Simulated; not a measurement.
# LiVS2: which magnetic order is lowest

Does LiVS2 prefer parallel or opposed moments?

Method: LDA with U = 3.2 eV on V d; plane-wave spin-polarised DFT, collinear, default PAW files, self-consistent single point.

## Step 1: Starting point

Symmetry: P-3m1, No. 164, trigonal system. The conventional cell has a = 3.380 Å, b = 3.380 Å, c = 6.138 Å, α = 90.00°, β = 90.00°, γ = 120.00°. Nearest to Li lie 6 S at 2.54 Å. Nearest to V lie 6 S at 2.43 Å. S has 3 V at 2.43 Å and 3 Li at 2.54 Å nearest. Farther neighbours and most contacts between anions are not listed.

## Step 2: Order 1, typed as ferro +

A self-consistent run from these starting moments shows which magnetic state they lead to.

All moments start parallel, the simplest order.

input.yaml reads:

```yaml
crystal:
  lattice:
    - [3.3803, 0.0, 0.0]
    - [-1.69015, 2.9274256724, 0.0]
    - [0.0, 0.0, 6.1381]
  atoms:
    - { symbol: Li, position: [0.0, 0.0, 0.5] }
    - { symbol: V, position: [0.0, 0.0, 0.0], spin: 2.0 }
    - { symbol: S, position: [0.3333333333, 0.6666666667, 0.235] }
    - { symbol: S, position: [0.6666666667, 0.3333333333, 0.765] }
magnetization:
  spin_polarized: true
kpoints:
  mp_grid: { grid: [10, 10, 6] }
hamiltonian:
  xc: lda
  hubbard: { sites: [{ species: V, l: d, u_eff: 3.2 }] }
scf:
  occupations: { method: fermi_dirac, width: 0.1 }
checkpoint:
  write: ground.run
  compress: false
  write_wavefunctions: false
  write_every: 100000
```

Command:

```
dft run input.yaml --threads 2 --pin off --max-ram 5120MiB --backend cpu --events-out ev --progress --plain --runs-dir out
```

Numbers of over 12 decimals in the logs are rounded to 6 here.

The log of the run:

```text
Li: projections on atomic orbitals take those of the free atom 1s2 2s1, of charge +0.00 (hamiltonian.pseudopotentials.projection_atoms); the dataset's partial waves leave at most 8.9e-11 of an orbital's norm unspanned inside its sphere
V: projections on atomic orbitals take those of the free atom [Ne] 3s2 3p6 3d3 4s2, of charge +0.00 (hamiltonian.pseudopotentials.projection_atoms); the dataset's partial waves leave at most 5.8e-7 of an orbital's norm unspanned inside its sphere
S: projections on atomic orbitals take those of the free atom [Ne] 3s2 3p4, of charge +0.00 (hamiltonian.pseudopotentials.projection_atoms); the dataset's partial waves leave at most 1.6e-7 of an orbital's norm unspanned inside its sphere
Engine: dft, aarch64-unknown-linux-gnu
Pseudopotentials: kind: paw
Pseudopotential: Li, paw, valence charge 3, recommended cutoff 420 eV (normal), Li.paw
Pseudopotential: V, paw, valence charge 13, recommended cutoff 420 eV (normal), V.paw
Pseudopotential: S, paw, valence charge 6, recommended cutoff 420 eV (normal), S.paw
Functional definition: SPW92
  exchange = slater_x
  correlation = pw_c
Crystal: 4 atoms, lattice volume = 60.740 Å³
Basis set: ecut = 420 eV, 1185 PW (Γ)
Bands: 19, of which v1, the nominal top of the filled ones, is band 14 counted from 1 (13 counted from 0)
Symmetry: 12 space group operations
Space group: P-3m1 (ITA 164), of the structure as read, at distance tolerance 3.9e-5 Å
Magnetic group: BNS 164.85 (UNI 1315), of the structure as read, at distance tolerance 3.9e-5 Å
k-points: 72 of 600
Non-local potential: Li, projectors of the file, l = 0: 3, l = 1: 2, l = 2: 1
Non-local potential: V, projectors of the file, l = 0: 3, l = 1: 2, l = 2: 3, l = 3: 1
Non-local potential: S, projectors of the file, l = 0: 2, l = 1: 2, l = 2: 2
PAW form: soft (Blöchl's): semilocal exchange-correlation on the pseudo side does not see the compensation charge
PAW frozen core: V, regenerated for the run's functional, and the local potential with it (the file was generated under x = pbe(κ = 0.804, μ = 0.219515), c = pbe(β = 0.066725))
PAW frozen core: S, regenerated for the run's functional, and the local potential with it (the file was generated under x = pbe(κ = 0.804, μ = 0.219515), c = pbe(β = 0.066725))
PAW one-centre angular grid: Li, 110 points (default); XC on 64 Gauss nodes
PAW one-centre angular grid: V, 590 points (default); XC on 64 Gauss nodes
PAW one-centre angular grid: S, 110 points (default); XC on 64 Gauss nodes
Initial density: superposition of atomic densities (chi_scale 0.1, normalization cell, long waves kept (reshape's long-wave potential 0.01 eV rms))
Starting moments: Σ|m| = 2 μB on 1 of 4 sites
Initial wavefunctions: pseudopotential atomic-orbital guess
Functional: x = slater, c = lda
SCF iter   1: F=—  HF=-4802.758303 eV  |F-HF|=—  |Δ(HF+E_count)|=         —  Δρ=4.34e-2 (↑4.34e-2 ↓2.28e-2)  dr2=2.92e0  dr2_m=2.01e-1  M=2.034 μB ∫|m|=2.753 μB  β_m=1.00  ethr=3.10e-3  ⟨swp⟩=5.0  Hψ=11951  notcnv=0
preconditioner: auto → Kerker (q_TF=auto, 2.398 Å⁻¹)  [metal: Δε(μ)=0.011 eV  Ē_g=7.781 eV  σ=0.100 eV  W_gap=0.03  n_scr=22 (ndim 8)  ℏωp=20.2 eV  f_vac=0.000  D(μ)=3.38/eV (n_scr^D=36)]
spin=Collinear: Kerker preconditioning applied to the charge; magnetization (m = ρ↑ − ρ↓) channel mixes plain (no charge-response kernel on spin).
SCF iter   2: F=—  HF=-4802.744198 eV  |F-HF|=—  |Δ(HF+E_count)|=   1.41e-2  Δρ=1.17e-2 (↑1.15e-2 ↓1.17e-2)  dr2=2.79e-1  dr2_m=1.47e-2  M=2.000 μB ∫|m|=2.657 μB  β_m=0.30  ethr=3.10e-3  ⟨swp⟩=2.3  Hψ=5328  notcnv=0
SCF iter   3: F=—  HF=-4802.823152 eV  |F-HF|=—  |Δ(HF+E_count)|=   7.90e-2  Δρ=9.08e-3 (↑9.08e-3 ↓8.46e-3)  dr2=1.53e-1  dr2_m=1.03e-2  M=2.001 μB ∫|m|=2.648 μB  β_m=0.30  ethr=9.95e-4  ⟨swp⟩=2.0  Hψ=3264  notcnv=0
SCF iter   4: F=—  HF=-4802.855900 eV  |F-HF|=—  |Δ(HF+E_count)|=   3.27e-2  Δρ=8.94e-3 (↑8.94e-3 ↓3.13e-3)  dr2=4.68e-2  dr2_m=1.61e-2  M=2.000 μB ∫|m|=2.566 μB  β_m=0.30  ethr=5.48e-4  ⟨swp⟩=2.1  Hψ=4494  notcnv=0
SCF iter   5: F=—  HF=-4802.889697 eV  |F-HF|=—  |Δ(HF+E_count)|=   3.38e-2  Δρ=3.13e-3 (↑3.12e-3 ↓3.13e-3)  dr2=3.78e-3  dr2_m=4.33e-3  M=2.002 μB ∫|m|=2.615 μB  β_m=1.00  ethr=1.67e-4  ⟨swp⟩=2.0  Hψ=3702  notcnv=0
SCF iter   6: F=—  HF=-4802.917687 eV  |F-HF|=—  |Δ(HF+E_count)|=   2.80e-2  Δρ=1.99e-3 (↑1.99e-3 ↓9.78e-4)  dr2=3.25e-3  dr2_m=4.92e-4  M=2.003 μB ∫|m|=2.616 μB  β_m=1.00  ethr=1.35e-5  ⟨swp⟩=2.4  Hψ=5111  notcnv=0
SCF iter   7: F=—  HF=-4802.935217 eV  |F-HF|=—  |Δ(HF+E_count)|=   1.75e-2  Δρ=2.33e-3 (↑2.33e-3 ↓9.38e-4)  dr2=4.68e-3  dr2_m=4.53e-4  M=2.004 μB ∫|m|=2.612 μB  β_m=1.00  ethr=1.16e-5  ⟨swp⟩=1.4  Hψ=2902  notcnv=0
SCF iter   8: F=—  HF=-4802.948318 eV  |F-HF|=—  |Δ(HF+E_count)|=   1.31e-2  Δρ=2.18e-3 (↑2.18e-3 ↓1.63e-3)  dr2=2.68e-3  dr2_m=2.30e-4  M=2.003 μB ∫|m|=2.590 μB  β_m=0.30  ethr=1.16e-5  ⟨swp⟩=2.1  Hψ=4691  notcnv=0
SCF iter   9: F=—  HF=-4802.956862 eV  |F-HF|=—  |Δ(HF+E_count)|=   8.54e-3  Δρ=2.99e-3 (↑2.99e-3 ↓4.19e-4)  dr2=1.69e-3  dr2_m=1.30e-3  M=2.004 μB ∫|m|=2.574 μB  β_m=0.30  ethr=9.56e-6  ⟨swp⟩=2.0  Hψ=4225  notcnv=0
SCF iter  10: F=—  HF=-4802.968441 eV  |F-HF|=—  |Δ(HF+E_count)|=   1.16e-2  Δρ=4.39e-3 (↑4.39e-3 ↓4.18e-4)  dr2=4.14e-3  dr2_m=2.76e-3  M=2.004 μB ∫|m|=2.554 μB  β_m=0.30  ethr=6.04e-6  ⟨swp⟩=1.0  Hψ=2922  notcnv=0
[...]
spin-set hold released at iteration 18 (site moments' squared step at or under half its running peak, from the soft ceiling on): the magnetisation degrees of freedom join the quasi-Newton model from the next iteration; the mixer history was flushed
[...]
SCF iter  20: F=—  HF=-4803.130310 eV  |F-HF|=—  |Δ(HF+E_count)|=   1.30e-2  Δρ=3.49e-3 (↑3.49e-3 ↓1.81e-3)  dr2=6.39e-3  dr2_m=5.31e-4  M=2.001 μB ∫|m|=2.238 μB  β_m=0.58  ethr=6.04e-6  ⟨swp⟩=2.0  Hψ=5612  notcnv=0
SCF iter  21: F=—  HF=-4803.131983 eV  |F-HF|=—  |Δ(HF+E_count)|=   1.67e-3  Δρ=1.06e-3 (↑1.06e-3 ↓6.07e-4)  dr2=4.74e-4  dr2_m=1.09e-4  M=2.001 μB ∫|m|=2.227 μB  β_m=0.79  ethr=6.04e-6  ⟨swp⟩=2.1  Hψ=4826  notcnv=0
SCF iter  22: F=—  HF=-4803.132705 eV  |F-HF|=—  |Δ(HF+E_count)|=   7.22e-4  Δρ=3.47e-4 (↑3.47e-4 ↓9.90e-5)  dr2=1.22e-4  dr2_m=1.33e-5  M=2.001 μB ∫|m|=2.216 μB  β_m=0.90  ethr=1.69e-6  ⟨swp⟩=2.0  Hψ=4222  notcnv=0
SCF iter  23: F=—  HF=-4803.132725 eV  |F-HF|=—  |Δ(HF+E_count)|=   1.99e-5  Δρ=3.55e-5 (↑3.55e-5 ↓1.95e-5)  dr2=9.13e-7  dr2_m=2.60e-7  M=2.001 μB ∫|m|=2.215 μB  β_m=0.95  ethr=4.37e-7  ⟨swp⟩=2.5  Hψ=4267  notcnv=0
SCF iter  24: F=—  HF=-4803.132726 eV  |F-HF|=—  |Δ(HF+E_count)|=   7.77e-7  Δρ=1.32e-5 (↑1.32e-5 ↓1.11e-5)  dr2=3.75e-7  dr2_m=5.02e-9  M=2.001 μB ∫|m|=2.215 μB  β_m=0.97  ethr=3.26e-9  ⟨swp⟩=2.2  Hψ=4515  notcnv=0
SCF iter  25: F=-4803.132725 eV  HF=-4803.132726 eV  |F-HF|=1.81e-8  |Δ(HF+E_count)|=   3.76e-8  Δρ=3.40e-6 (↑3.40e-6 ↓1.43e-6)  dr2=2.45e-8  dr2_m=7.18e-10  M=2.001 μB ∫|m|=2.215 μB  ethr=3.57e-10  ⟨swp⟩=1.0  Hψ=7434  notcnv=0
SCF 1 converged in 25 iterations: F = -4803.132725 eV  dr2 = 2.45e-8
  greatest PAW one-centre occupation: 1.000 electrons in one spin orbital (limit 2), on the Li atom at site 0 (counted from 0), in its partial waves of l = 0
Symmetry: 4 space group operations
k-points: 172 of 600
Initial density: read from a saved state, or passed on in memory by an earlier SCF of this step, an earlier step, the calling program or the single point that the run made first
Starting moments: Σ|m| = 2 μB on 1 of 4 sites; this step starts from the density that it was given
Initial wavefunctions: those read from a saved state, or passed on in memory by an earlier step or the calling program
iter 1 solved again at ethr=8.84e-11 eV; its pass at ethr=3.57e-6 eV (dr2=2.48e-8 eV) is discarded
SCF iter   1: F=—  HF=-4803.132726 eV  |F-HF|=—  |Δ(HF+E_count)|=         —  Δρ=3.45e-6 (↑3.45e-6 ↓1.43e-6)  dr2=2.48e-8  dr2_m=7.45e-10  M=2.001 μB ∫|m|=2.215 μB  ethr=8.84e-11  ⟨swp⟩=1.0  Hψ=36126  notcnv=0
preconditioner: auto → Kerker (q_TF=auto, 2.398 Å⁻¹)  [metal: Δε(μ)=0.332 eV  Ē_g=8.320 eV  σ=0.100 eV  W_gap=0.49  n_scr=22 (ndim 8)  ℏωp=20.2 eV  f_vac=0.000  D(μ)=0.08/eV (n_scr^D=0)]
spin=Collinear: Kerker preconditioning applied to the charge; magnetization (m = ρ↑ − ρ↓) channel mixes plain (no charge-response kernel on spin).
SCF iter   2: F=—  HF=-4803.132725 eV  |F-HF|=—  |Δ(HF+E_count)|=   1.00e-7  Δρ=1.33e-5 (↑1.33e-5 ↓1.24e-5)  dr2=2.54e-7  dr2_m=1.77e-8  M=2.001 μB ∫|m|=2.215 μB  ethr=3.57e-6  ⟨swp⟩=1.0  Hψ=26799  notcnv=0
SCF iter   3: F=-4803.132725 eV  HF=-4803.132725 eV  |F-HF|=1.05e-8  |Δ(HF+E_count)|=   6.31e-8  Δρ=2.79e-6 (↑2.79e-6 ↓1.93e-6)  dr2=1.61e-8  dr2_m=1.30e-9  M=2.001 μB ∫|m|=2.215 μB  ethr=3.57e-10  ⟨swp⟩=1.0  Hψ=15132  notcnv=0
an SCF along what the orbitals of the run's state read of its open shells (or to have them read: on a GPU, or by another smearing), with 8 of the crystal's symmetry operations given up (172 k-points in place of 72), reached no lower state that the run goes on to. This is no proof of a minimum
SCF converged after 25 iterations
Magnetization: 2.0007 μB (15.0003 up, 12.9997 down)
Absolute magnetization: 2.2157 μB (∫|ρ↑−ρ↓|, with the PAW one-centre terms)
Spin contamination: 0.0429 ħ² per cell (⟨S²⟩ above its minimum at these occupations)
Per-site moments (μB) at R_I (Å): [(0.00232627, 1.047996), (1.763001, 1.001065), (-0.041913, 1.001065), (-0.041913, 1.001065)]
Free energy (F): -4803.132725 eV
Harris-Foulkes:  -4803.132726 eV  (|F-HF|=1.81e-8)
Internal energy: -4803.128499 eV  (E = F + TS)
E sigma→0 (E₀):  -4803.130612 eV
Entropy (-TS):   -0.004227 eV (-1.057 meV/atom)
Fermi energy:    8.593976 eV
--- Per-component energies (eV) ---
  E_band       = -302.026643
  E_kinetic    = 574.634105
  E_local      = -1968.566428  (includes V_loc(G=0)·N_el)
  E_nonlocal   = -13.608486
  E_hartree    = 842.426118
  E_xc         = -333.990514
  E_vxc        = -356.177426  (∫ρ·V_xc dr)
  E_hubbard    = 2.066732  (on-site DFT+U / exact-exchange correction)
  E_vhub       = -1.695902  (the Hubbard potential's part of the band-sum identity)
  E_paw        = -2218.464789  (= ΣΔE_a)
  E_vpaw       = -221.472522  (= ΣTr[D̂ρ^β])
  E_aug_tail   = 0.000272  (compensation charges beyond the density's cutoff)
  E_ewald      = -1688.278053
  E_core_change = 0.652545  (= ΣΔE_core)
  E_smearing   = -0.004227  (= −TS)
  E_closure    = 0.000000  (closes the sum)
  Σ components = -4803.132725   (vs F -4803.132725, Δ=0.00e0)
Occupation matrices written to <dir>
```

It took 40 s on 2 threads of Arm Neoverse V2, shared host; peak memory 1 GiB.

Site moment by atom:

| atom | site moment (μB) |
| --- | --- |
| Li1 | 0.00 |
| V2 | 1.76 |
| S3 | -0.04 |
| S4 | -0.04 |

The run ends ferromagnetic, with moments up to 1.76 μB.

## Step 3: Start 2: antiferro q=(0,1/2,1/2) +−

Wavevectors q are in fractions of the reciprocal vectors of the first cell as typed.

Opposed moments come next.

The shells start from the occupation matrices of the lowest run so far, in the hope that the orders share one orbital state.

This order needs a doubled cell of 8 atoms.

input.yaml reads:

```yaml
crystal:
  lattice:
    - [3.3803, 0.0, 0.0]
    - [-3.3803, 5.8548513448, 0.0]
    - [-1.69015, 2.9274256724, 6.1381]
  atoms:
    - { symbol: Li, position: [0.0, 0.75, 0.5] }
    - { symbol: Li, position: [0.0, 0.25, 0.5] }
    - { symbol: V, position: [0.0, 0.0, 0.0], spin: 2.0 }
    - { symbol: V, position: [0.0, 0.5, 0.0], spin: -2.0 }
    - { symbol: S, position: [0.3333333333, 0.2158333334, 0.235] }
    - { symbol: S, position: [0.3333333333, 0.7158333334, 0.235] }
    - { symbol: S, position: [0.6666666667, 0.7841666666, 0.765] }
    - { symbol: S, position: [0.6666666667, 0.2841666666, 0.765] }
magnetization:
  spin_polarized: true
kpoints:
  mp_grid: { grid: [10, 5, 10] }
hamiltonian:
  xc: lda
  hubbard:
    occupation_matrices:
      a1_more:
        matrix:
          - [0.1788, 0.0, 0.0, 0.0, 0.0]
          - [0.0, 0.5971, 0.0, 0.0, -0.2801]
          - [0.0, 0.0, 0.5971, -0.2801, 0.0]
          - [0.0, 0.0, -0.2801, 0.7523, 0.0]
          - [0.0, -0.2801, 0.0, 0.0, 0.7523]
      a1_less:
        matrix:
          - [0.0893, 0.0, 0.0, 0.0, 0.0]
          - [0.0, 0.2149, 0.0, 0.0, 0.0867]
          - [0.0, 0.0, 0.2149, 0.0867, 0.0]
          - [0.0, 0.0, 0.0867, 0.1233, 0.0]
          - [0.0, 0.0867, 0.0, 0.0, 0.1233]
    sites:
      - { site: 2, l: d, u_eff: 3.2, starting_ns: [{ spin: up, occupation_matrix: a1_more }, { spin: down, occupation_matrix: a1_less }] }
      - { site: 3, l: d, u_eff: 3.2, starting_ns: [{ spin: up, occupation_matrix: a1_less }, { spin: down, occupation_matrix: a1_more }] }
scf:
  occupations: { method: fermi_dirac, width: 0.1 }
  lower_state_search: "off"
checkpoint:
  write: ground.run
  compress: false
  write_wavefunctions: false
  write_every: 100000
```

The log of the run:

```text
[...]
Crystal: 8 atoms, lattice volume = 121.480 Å³
Basis set: ecut = 420 eV, 2377 PW (Γ)
Bands: 38, of which v1, the nominal top of the filled ones, is band 28 counted from 1 (27 counted from 0)
Symmetry: 4 space group operations
[...]
k-points: 141 of 500
[...]
Starting moments: Σ|m| = 4 μB on 2 of 8 sites
Starting magnetic order: antiferromagnet; a translation exchanges its spin sublattices: spin-degenerate at every k-point
[...]
SCF iter   1: F=—  HF=-9606.540633 eV  |F-HF|=—  |Δ(HF+E_count)|=         —  Δρ=3.56e-2 (↑3.56e-2 ↓3.56e-2)  dr2=3.98e0  dr2_m=5.01e-1  M=0.000 μB ∫|m|=4.511 μB  β_m=1.00  ethr=3.10e-3  ⟨swp⟩=7.3  Hψ=22173  notcnv=0
[...]
SCF iter   2: F=—  HF=-9606.365825 eV  |F-HF|=—  |Δ(HF+E_count)|=   1.75e-1  Δρ=1.62e-2 (↑1.62e-2 ↓1.62e-2)  dr2=6.67e-1  dr2_m=2.51e-2  M=0.000 μB ∫|m|=4.417 μB  β_m=0.30  ethr=3.10e-3  ⟨swp⟩=2.3  Hψ=9001  notcnv=0  defer=3
[...]
spin=Collinear: Resta preconditioning applied to the charge; magnetization (m = ρ↑ − ρ↓) channel mixes plain (no charge-response kernel on spin).
SCF iter   3: F=—  HF=-9606.299328 eV  |F-HF|=—  |Δ(HF+E_count)|=   6.65e-2  Δρ=1.05e-2 (↑1.05e-2 ↓1.05e-2)  dr2=2.94e-1  dr2_m=1.61e-2  M=0.000 μB ∫|m|=4.393 μB  β_m=0.30  ethr=1.19e-3  ⟨swp⟩=2.0  Hψ=6436  notcnv=0  defer=3
[...]
SCF iter   9: F=—  HF=-9606.300575 eV  |F-HF|=—  |Δ(HF+E_count)|=   2.44e-3  Δρ=1.09e-3 (↑1.09e-3 ↓1.09e-3)  dr2=2.03e-4  dr2_m=1.19e-3  M=0.000 μB ∫|m|=4.314 μB  β_m=0.30  ethr=6.07e-8  ⟨swp⟩=2.0  Hψ=9462  notcnv=0  defer=3
[...]
spin-set hold released at iteration 9 (site moments contracting): the magnetisation degrees of freedom join the quasi-Newton model from the next iteration; the mixer history was flushed
SCF iter  10: F=—  HF=-9606.302198 eV  |F-HF|=—  |Δ(HF+E_count)|=   1.62e-3  Δρ=9.45e-4 (↑9.45e-4 ↓9.45e-4)  dr2=2.35e-4  dr2_m=8.38e-4  M=0.000 μB ∫|m|=4.310 μB  β_m=0.50  ethr=6.07e-8  ⟨swp⟩=2.0  Hψ=9193  notcnv=0  defer=3
[...]
SCF iter  20: F=-9606.316137 eV  HF=-9606.316137 eV  |F-HF|=2.38e-9  |Δ(HF+E_count)|=   5.89e-8  Δρ=1.53e-6 (↑1.53e-6 ↓1.53e-6)  dr2=2.72e-9  dr2_m=1.41e-9  M=0.000 μB ∫|m|=4.306 μB  ethr=6.98e-11  ⟨swp⟩=1.0  Hψ=14967  notcnv=0
SCF 1 converged in 20 iterations: F = -9606.316137 eV  dr2 = 2.72e-9
[...]
SCF converged after 20 iterations
Magnetization: 0.0000 μB (28.0000 up, 28.0000 down)
Absolute magnetization: 4.3054 μB (∫|ρ↑−ρ↓|, with the PAW one-centre terms)
[...]
Per-site moments (μB) at R_I (Å): [(-6.010213887386856e-18, 1.047996), (4.914652011749499e-18, 1.047996), (1.691931, 1.001065), (-1.691931, 1.001065), (0.021027, 1.001065), (-0.021027, 1.001065), (0.021027, 1.001065), (-0.021027, 1.001065)]
Free energy (F): -9606.316137 eV
[...]
Internal energy: -9606.304922 eV  (E = F + TS)
E sigma→0 (E₀):  -9606.310529 eV
Entropy (-TS):   -0.011216 eV (-1.402 meV/atom)
Fermi energy:    8.530334 eV
[...]
--- Specified on-site occupations, and those of the state reported ---
  electrons in the specified blocks: 7.2866 specified, 7.2942 found
  site 3 (l=d) ↓: largest change of an orbital's occupation 0.1954; electrons 2.8776 specified, 2.8343 found; spectral distance 0.0244
  site 2 (l=d) ↑: largest change of an orbital's occupation 0.1954; electrons 2.8776 specified, 2.8343 found; spectral distance 0.0244
[...]
Occupation matrices written to <dir>
```

Wall time 44 s (2 threads); peak memory 1.1 GiB.

Site moment by atom:

| atom | site moment (μB) |
| --- | --- |
| Li1 | 0.00 |
| Li2 | 0.00 |
| V3 | 1.69 |
| V4 | -1.69 |
| S5 | 0.02 |
| S6 | -0.02 |
| S7 | 0.02 |
| S8 | -0.02 |

The run ends antiferromagnetic, with moments up to 1.69 μB, 6.34 meV an atom below the first run in free energy.

## Step 4: Start 3: antiferro q=(0,1/2,0) +−

The density is converged from the given moments; the state reached depends on that start.

The shells start from the occupation matrices of the lowest run so far, in the hope that the orders share one orbital state.

The cell is doubled to 8 atoms to hold this order.

This run holds the same structure in another cell (c 7.007 → 6.138 Å, α 61.2 → 90.0°, β 104.0 → 90.0°).

input.yaml reads:

```yaml
crystal:
  lattice:
    - [3.3803, 0.0, 0.0]
    - [-3.3803, 5.8548513448, 0.0]
    - [0.0, 0.0, 6.1381]
  atoms:
    - { symbol: Li, position: [0.0, 0.0, 0.5] }
    - { symbol: Li, position: [0.0, 0.5, 0.5] }
    - { symbol: V, position: [0.0, 0.0, 0.0], spin: 2.0 }
    - { symbol: V, position: [0.0, 0.5, 0.0], spin: -2.0 }
    - { symbol: S, position: [0.3333333333, 0.3333333334, 0.235] }
    - { symbol: S, position: [0.3333333333, 0.8333333333, 0.235] }
    - { symbol: S, position: [0.6666666667, 0.1666666666, 0.765] }
    - { symbol: S, position: [0.6666666667, 0.6666666666, 0.765] }
magnetization:
  spin_polarized: true
kpoints:
  mp_grid: { grid: [10, 5, 6] }
hamiltonian:
  xc: lda
  hubbard:
    occupation_matrices:
      a1_more:
        matrix:
          - [0.206, 0.0, -0.0896, 0.1519, 0.0]
          - [0.0, 0.6089, 0.0, 0.0, -0.2872]
          - [-0.0896, 0.0, 0.5815, -0.2659, 0.0]
          - [0.1519, 0.0, -0.2659, 0.7001, 0.0]
          - [0.0, -0.2872, 0.0, 0.0, 0.7378]
      a1_less:
        matrix:
          - [0.1042, 0.0, -0.0077, -0.0083, 0.0]
          - [0.0, 0.2422, 0.0, 0.0, 0.0904]
          - [-0.0077, 0.0, 0.2175, 0.0844, 0.0]
          - [-0.0083, 0.0, 0.0844, 0.1267, 0.0]
          - [0.0, 0.0904, 0.0, 0.0, 0.1223]
    sites:
      - { site: 2, l: d, u_eff: 3.2, starting_ns: [{ spin: up, occupation_matrix: a1_more }, { spin: down, occupation_matrix: a1_less }] }
      - { site: 3, l: d, u_eff: 3.2, starting_ns: [{ spin: up, occupation_matrix: a1_less }, { spin: down, occupation_matrix: a1_more }] }
scf:
  occupations: { method: fermi_dirac, width: 0.1 }
  lower_state_search: "off"
checkpoint:
  write: ground.run
  compress: false
  write_wavefunctions: false
  write_every: 100000
```

The log of the run:

```text
[...]
Crystal: 8 atoms, lattice volume = 121.480 Å³
Basis set: ecut = 420 eV, 2377 PW (Γ)
Bands: 38, of which v1, the nominal top of the filled ones, is band 28 counted from 1 (27 counted from 0)
Symmetry: 4 space group operations
[...]
k-points: 96 of 300
[...]
Starting moments: Σ|m| = 4 μB on 2 of 8 sites
[...]
Free energy (F): -9606.315448 eV
[...]
Internal energy: -9606.303436 eV  (E = F + TS)
E sigma→0 (E₀):  -9606.309442 eV
Entropy (-TS):   -0.012012 eV (-1.502 meV/atom)
Fermi energy:    8.524449 eV
[...]
--- Specified on-site occupations, and those of the state reported ---
  electrons in the specified blocks: 7.2944 specified, 7.2944 found
[...]
Occupation matrices written to <dir>
[key lines of the parts left out:]
SCF converged after 18 iterations
Magnetization: 0.0000 μB (28.0000 up, 28.0000 down)
```

It took 60 s on 2 threads; peak memory 0.85 GiB; 2 min of CPU time.

Site moment by atom:

| atom | site moment (μB) |
| --- | --- |
| Li1 | 0.00 |
| Li2 | 0.00 |
| V3 | 1.69 |
| V4 | -1.69 |
| S5 | 0.02 |
| S6 | -0.02 |
| S7 | -0.02 |
| S8 | 0.02 |

The run ends antiferromagnetic, with moments up to 1.69 μB, 6.25 meV an atom below the first run in free energy.

(Part 1 of 2 ends here.)

[Logs and program files are shortened in this print: banners, set-up blocks, solver, clock and traceback lines can be left out without a mark of their own.]

[Logs are printed without paths, hosts, clocks, repeated set-up lines and the standing remarks that a program may print on its own settings, such as how far it seeks lower states.]

[Hosts, paths, dates, database ids (printed as entryN), source tags and the programs' standing remarks are cut or masked in the printed files.]

[Where a cell is said to come from a database of computed structures, the database is the Materials Project.]
